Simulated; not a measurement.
Records of electronic-structure calculations.

```
How Pt (Fm-3m) expands on warming
1.0
     0.00000    1.95883    1.95883
     1.95883    0.00000    1.95883
     1.95883    1.95883    0.00000
Pt
1
Direct
  0.00000 0.00000 0.00000
# method: DFT PBEsol, scalar-relativistic, plane waves, PAW; PAW set soft_1
# program: unnamed code
# settings of one run: cutoff 487.2 eV, 20×20×20 k-mesh, Methfessel-Paxton occupations, smearing width 0.2 eV, search for lower states off, highest temperature 1200 K, 4×4×4 q-mesh, PAW set soft 1
# cost: 4 runs, 8.4 min in all on 8 threads of Arm Neoverse V2, shared host (the runs of this entry)
# notes: The program’s warnings: thermal expansion settings.
# settings of these figures: PBEsol, 487.2 eV, k 20×20×20, q 4×4×4
# volume expansion coefficient at 298 K: 28.48 1e-6/K
# C_P at 298 K: 26.12 J/mol-atom/K
# entropy at 298 K: 42.28 J/mol-atom/K
# isothermal bulk modulus at 298 K: 272.3 GPa
# Grüneisen parameter at 298 K: 2.774
# volume at 298 K: 15.16 Å³/atom
# principal linear expansion coefficients at 298 K: 9.495, 9.495, 9.495 1e-6/K
```

[Logs are printed without paths, hosts, clocks, repeated set-up lines and the standing remarks that a program may print on its own settings, such as how far it seeks lower states.]

[Hosts, paths, dates, database ids (printed as entryN), source tags and the programs' standing remarks are cut or masked in the printed files.]

[A step with changed settings may run another functional than the one named; its input shows which.]
